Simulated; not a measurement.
# V_B in BP (F-43m), charge −2, part 2 of 2

Wanted: the geometry of V_B at charge −2 in BP (F-43m), and the states that it brings. We take a cell of 64 host atoms with 1 B taken out.

Plane-wave PAW DFT, r2SCAN; relaxation and single points of a defect supercell at fixed charge in a uniform background.

So far: Starting point; Geometry, r2SCAN.

## 3. Levels and charges at this geometry

Level of this step: plane-wave PAW DFT, r2SCAN; single point of a charged defect supercell on the structure relaxed with r2SCAN; PAW set soft_1.

The relaxed structure is kept and the sampling changed to a 2×2×2 shifted mesh. This run also reports how far each state near the gap is spread, and the spin density at the nuclei.

The sampling is now a 2×2×2 shifted mesh.

Contents of qm2_M1.point/input.yaml:

```yaml
crystal:
  checkpoint: "../qm2_M1.relax.run"
  host: checkpoint
total_charge: -2
basis:
  ecutwfc: 500
  xc_grid: 2
hamiltonian:
  xc: r2scan
  pseudopotentials: { kind: paw, paw: { folder: soft_1 } }
kpoints:
  mp_grid: { grid: [2, 2, 2], shift: [0.5, 0.5, 0.5] }
magnetization:
  spin_polarized: true
  initial_magnetization: 1
  spin_locking: { lock_magnetization: hard }
scf:
  occupations: { method: fermi_dirac, width: 0.01 }
  max_iter: 100
output:
  forces: true
  eigenvalues: true
  charged_corrections:
    epsilon: 9.31
    static_epsilon: 9.42
    defect_position: [0.5, 0.5, 0.5]
  eigenstates: { localisation: true }
  populations: true
  efg: {}
checkpoint:
  read: "../qm2_M1.relax.run"
  write: "../qm2_M1.point.run"
  compress: false
  write_wavefunctions: false
  write_every: 100000
```

Launch:

```
dft run input.yaml --threads 4 --pin off --max-ram 7536MiB --backend cpu --events-out ev --progress --plain --runs-dir out
```

Numbers of over 12 decimals in the logs are rounded to 6 here.

The log of the run:

```text
[...]
crystal.checkpoint: the structure is that of <dir>, a `relax` run, at its step 7: its result, under r2scan at a charge of -2 e; 63 atoms read, 0 with a starting moment; crystal.structure_sha256 for this input is
[...]
Crystal: 63 atoms, lattice volume = 746.819 Å³
Basis set: ecut = 500 eV, 18949 PW (Γ), exchange–correlation on 144×144×144 points (8 copies of the dense FFT grid, shifted against one another)
Bands: 191, of which v1, the nominal top of the filled ones, is band 128 counted from 1 (127 counted from 0)
Symmetry: 1 space group operations
[...]
k-points: 4 of 8 (time reversal used)
[...]
Stability of the state it starts from, as read at its close in the collinear treatment: not read, because the mixer in use, unlike msr1, does not test its closes by its own steps (another_mixer); its run was given moments
Starting moments: Σ|m| = 1 μB on 63 of 63 sites; this step starts from the density that it was given
[...]
SCF iter   1: F=—  HF=-29153.774425 eV  |F-HF|=—  |Δ(HF+E_count)|=         —  Δρ=2.43e-3 (↑1.59e-3 ↓2.43e-3)  dr2=1.32e-1  dr2_τ=4.78e-4  dr2_m=8.10e-3  M=1.000 μB ∫|m|=1.134 μB  β_m=1.20  ethr=5.16e-5  ⟨swp⟩=5.6  Hψ=11998  notcnv=0
[...]
spin=Collinear: Kerker preconditioning applied to the charge; magnetization (m = ρ↑ − ρ↓) channel mixes plain (no charge-response kernel on spin).
SCF iter   2: F=—  HF=-29153.812881 eV  |F-HF|=—  |Δ(HF+E_count)|=   3.85e-2  Δρ=2.60e-3 (↑1.35e-3 ↓2.60e-3)  dr2=2.43e-1  dr2_τ=2.71e-4  dr2_m=5.63e-3  M=1.000 μB ∫|m|=1.116 μB  β_m=1.20  ethr=5.16e-5  ⟨swp⟩=3.0  Hψ=3089  notcnv=0  κ⁻¹=1.0e0(r=1)
[...]
SCF iter  23: F=-29153.789356 eV  HF=-29153.789356 eV  |F-HF|=1.13e-10  |Δ(HF+E_count)|=   1.17e-9  Δρ=2.83e-7 (↑2.00e-7 ↓2.83e-7)  dr2=1.76e-9  dr2_τ=8.84e-12  dr2_m=7.11e-11  M=1.000 μB ∫|m|=1.094 μB  ethr=2.05e-12  ⟨swp⟩=3.9  Hψ=3429  notcnv=0
SCF 1 converged in 23 iterations: F = -29153.789356 eV  dr2 = 1.76e-9
[...]
at 1 of the mixer's solves, the last at iteration 3, it left a direction of its history that read negative out of its fit and stepped the other way along it
this state was not tested for a lower state beside it, because the mixer in use, unlike msr1, does not test its closes by its own steps (another_mixer; see scf.mixing.algorithm and scf.lower_state_search)
SCF converged after 23 iterations
Magnetization: 1.0000 μB (128.0000 up, 127.0000 down)
Absolute magnetization: 1.0963 μB (∫|ρ↑−ρ↓|, with the PAW one-centre terms)
[...]
Per-site moments (μB) at R_I (Å): [(0.00130957, 0.810470), (3.6038156971512926e-5, 0.811125), (-1.299117957330716e-5, 0.809842), [... 60 left out ...]
Free energy (F): -29153.789356 eV
[...]
Internal energy: -29153.786511 eV  (E = F + TS)
E sigma→0 (E₀):  -29153.787933 eV
Entropy (-TS):   -0.002845 eV (-0.045 meV/atom)
Fermi energy:    9.864950 (↑ 10.318544, ↓ 9.864950) eV
[...]
--- Forces (eV/Å), atoms counted from 1 ---
  atom   1  B      0.04485339     0.04462516    -0.04055665
  atom   2  B      0.03741598     0.02046695    -0.03273932
  [... 13 atoms left out ...]
  atom  16  P     -0.06204524     0.10916902    -0.23355324
  [... 2 atoms left out ...]
  atom  19  B      0.04505421     0.03589704     0.05819701
  [... 3 atoms left out ...]
  atom  23  P      0.04111712    -0.15131040     0.08320320
  [... 3 atoms left out ...]
  atom  27  B     -0.00483833     0.09206021     0.17569646
  [... 10 atoms left out ...]
  atom  38  P     -0.12996825    -0.27194554    -0.22598724
  [... 12 atoms left out ...]
  atom  51  B      0.11529801    -0.01282291     0.18408026
  [... 5 atoms left out ...]
  atom  57  B     -0.00630068     0.08123621    -0.08534252
  atom  58  B     -0.00426424     0.00340769     0.08041600
  atom  59  B      0.02753340    -0.09040462    -0.04114690
  atom  60  P      0.00868902     0.21920369    -0.08386038
  [... 3 atoms left out ...]
  max |Σ_I F_I| component: 2.79e-3 eV/Å
--- PAW observables at the nuclei: V_zz in 10²¹ V/m², potentials from the cell's mean, atoms counted from 1 ---
  [... 30 lines on atoms farther from the defect left out ...]
  atom  16  P  V_zz =    -4.113976   η = 0.2741   by run symmetry: allowed
            electrostatic potential = -1495.855928 V   contact ρ = 16087.949174 e/Å³   contact ρ_s (e/Å³): all electrons +1.843562, valence +1.743437
  [... 4 lines on atoms farther from the defect left out ...]
  atom  19  B  V_zz =    -0.387289   η = 0.2319   by run symmetry: allowed
[...]
atom  23  P  V_zz =    -7.644935   η = 0.0286   by run symmetry: allowed
[...]
atom  27  B  V_zz =    +0.246669   η = 0.9573   by run symmetry: allowed
[...]
atom  38  P  V_zz =    -3.375328   η = 0.3281   by run symmetry: allowed
[...]
atom  51  B  V_zz =    +0.258356   η = 0.9183   by run symmetry: allowed
[...]
atom  57  B  V_zz =    -0.362708   η = 0.0925   by run symmetry: allowed
[...]
atom  58  B  V_zz =    -0.393577   η = 0.1957   by run symmetry: allowed
[...]
atom  59  B  V_zz =    -0.344163   η = 0.0969   by run symmetry: allowed
[...]
atom  60  P  V_zz =    -6.741684   η = 0.0042   by run symmetry: allowed
[...]
--- Charged-cell corrections in eV (Makov–Payne, q = -2.000 e, ε = 9.310 of the electrons, 9.420 with the ions) ---
[...]
E_corr1          = +0.967383  (monopole, q²α_M/2εL)
  F Makov-Payne    = n/a  (the rows are of the electrons' constant alone; dft place-levels tells what screens the charge)
[...]
--- Band table (eV; the first three rows and the last of 8) ---
[...]
[... further k-points left out ...]
--- Löwdin populations: 63 sites ---
  site symbol       q [e]    m [muB]
     0      B      3.6508     0.0020
     1      B      3.6512    -0.0001
  [... 13 atoms left out ...]
    15      P      4.6293     0.2476
  [... 2 atoms left out ...]
    18      B      3.6443     0.0057
  [... 3 atoms left out ...]
    22      P      4.7217     0.0686
  [... 3 atoms left out ...]
    26      B      3.6290     0.0176
  [... 10 atoms left out ...]
    37      P      4.6121     0.2800
  [... 12 atoms left out ...]
    50      B      3.6303     0.0149
  [... 5 atoms left out ...]
    56      B      3.6412     0.0072
    57      B      3.6462     0.0044
    58      B      3.6409     0.0128
    59      P      4.6989     0.1008
  [... 3 atoms left out ...]
  spilling = 0.008565 (of n_electrons = 255.000000)
```

Elapsed: 90 s, on 4 threads of Intel Xeon 6975P-C (Granite Rapids), shared host; peak memory 4.1 GiB.

Reading the cycles: dr2 is the Hartree energy of the density residual (eV), the measure of convergence; HF is the Harris–Foulkes estimate of the energy, which meets the free energy F at convergence.

Under r2SCAN at a 2×2×2 shifted mesh the largest force component on this structure is 0.27 eV/Å, so it isn't at rest in these settings.

States next to the filling edge at the first k-point, on the run's own zero (eigenstates.tsv). The participation number counts the atoms that a state is spread over, of 63; bands count from 0.

```csv
spin,band,energy (eV),occupation,participation,largest share on,share
down,121,7.638,1.00,46.1,B1,0.05
down,122,7.846,1.00,54.4,B50,0.03
down,123,8.376,1.00,52.7,B41,0.03
down,124,8.389,1.00,53.5,B25,0.03
down,125,9.233,1.00,6.5,P60,0.37
down,126,9.756,1.00,8.2,P23,0.31
down,127,10.039,0.00,8.6,P38,0.25
down,128,10.951,0.00,59.7,P47,0.02
down,129,10.963,0.00,59.4,P30,0.02
down,130,11.080,0.00,57.4,B1,0.03
down,131,11.503,0.00,61.5,P6,0.02
up,122,7.830,1.00,54.5,B50,0.03
up,123,8.335,1.00,51.1,P38,0.03
up,124,8.349,1.00,51.5,B41,0.03
up,125,9.031,1.00,6.4,P60,0.37
up,126,9.558,1.00,10.0,P38,0.25
up,127,9.592,1.00,8.3,P23,0.30
up,128,10.940,0.00,59.8,P47,0.02
up,129,10.949,0.00,59.6,P56,0.02
up,130,11.065,0.00,57.6,B1,0.03
up,131,11.491,0.00,61.7,P8,0.02
up,132,11.505,0.00,60.9,P7,0.02
```

Valence electrons by atom (Löwdin), nearest atoms first, with the excess over far atoms of the same element, which can also hold differences between inequivalent host sites (the log counts sites from 0):

```csv
atom,distance from the centre (Å),electrons,excess
P60,1.89,4.699,0.379
P38,1.92,4.612,0.292
P16,1.93,4.629,0.309
P23,1.94,4.722,0.402
B51,3.15,3.630,-0.026
B27,3.16,3.629,-0.028
B59,3.19,3.641,-0.016
B57,3.19,3.641,-0.016
```

The largest moments in the atoms' spheres: P38 0.10, P16 0.09, P60 0.04, P23 0.03, B27 0.02, B17 0.01 μB.

Isotropic hyperfine couplings from the contact spin densities (Fermi contact term with core polarisation, no dipolar part), the largest:

```csv
atom,isotope,distance from the centre (Å),contact spin density (e/Å³),A (MHz)
P38,31P,1.92,2.05,550.7
P16,31P,1.93,1.84,494.8
P60,31P,1.89,0.721,193.5
P23,31P,1.94,0.444,119.2
P40,31P,4.93,0.128,34.4
P39,31P,4.94,0.114,30.6
P14,31P,4.93,0.113,30.4
P37,31P,4.94,0.106,28.4
P15,31P,4.95,0.0991,26.6
P13,31P,4.94,0.0952,25.6
```

From the caveats of place-levels on the r2SCAN run of this state at a 2×2×2 shifted mesh, each cut to its opening words:

- charge −2 (1 μB): it parts from the run at its places by a charge that spreads by about 2.1 Å along one vector (1.6 Å or more is wide), by its potential at epsilon 9.31, taken [...]
- charge −2 (1 μB): the host's ions (past the first shell or, of a walk that freed a part, those that it held) aren't shown at rest: they stand up to 0.051 Å off their sites, 2.54 [...]
- charge −2 (1 μB): flagged: stability check not made

## 4. What came out

```yaml
charge: −2
total_moment: 1.00 μB, locked in the input
energy_gained_in_the_first_finished_relaxation_of_this_state_as_set_up: 1.85 eV, from the randomly displaced start
largest_displacement_from_the_ideal_sites: 0.07 Å
atoms_nearest_to_the_centre: P 1.89, P 1.92, P 1.93, P 1.94, B 3.15, B 3.16, B 3.19, B 3.19, B 3.20, B 3.20, B 3.21, B 3.21, B 3.21, B 3.22 Å
correction_by_place_levels_image_charge_and_alignment_r2scan: 1.14 eV
states_at_the_filling_edge: filled in part
```

In words: At charge −2 the cell relaxes by 1.85 eV from its start (a figure that depends in part on that start) in its first finished relaxation; after the last one (r2SCAN) atoms stand up to 0.07 Å from the ideal sites. place-levels (r2SCAN) holds charge −2 at 1 μB, and puts (−1/−2) at 1.34 eV and (−2/−3) at 1.37 eV (with band filling) above the valence top, with a gap of 1.37 eV. The energy fell by 1.845 eV from the randomly displaced start; against the sites as typed, P16 ends farthest off, by 0.07 Å, once the mean shift is taken out. Against a neutral run at the same places, place-levels reads the difference in charge as wide (2.08 Å where it is widest against the cell, wide from 1.57 Å); the carrier so read can be that of either run. Under r2SCAN at a 2×2×2 shifted mesh, some levels at the filling edge are filled in part, under a smearing of 0.01 eV. Limits: r2SCAN makes the gap too small and tends to spread out bound carriers; force components of up to 0.27 eV/Å remain in a run at the final settings.

[Logs are printed without paths, hosts, clocks, repeated set-up lines and the standing remarks that a program may print on its own settings, such as how far it seeks lower states.]

[Hosts, paths, dates, database ids (printed as entryN), source tags and the programs' standing remarks are cut or masked in the printed files.]

[A defect's name tells the site on which it was built; relaxed atoms can leave that site.]

[For some hosts the program warned that the k-mesh of the response run may be too coarse for force constants and the static dielectric constant; such warnings are not shown here.]
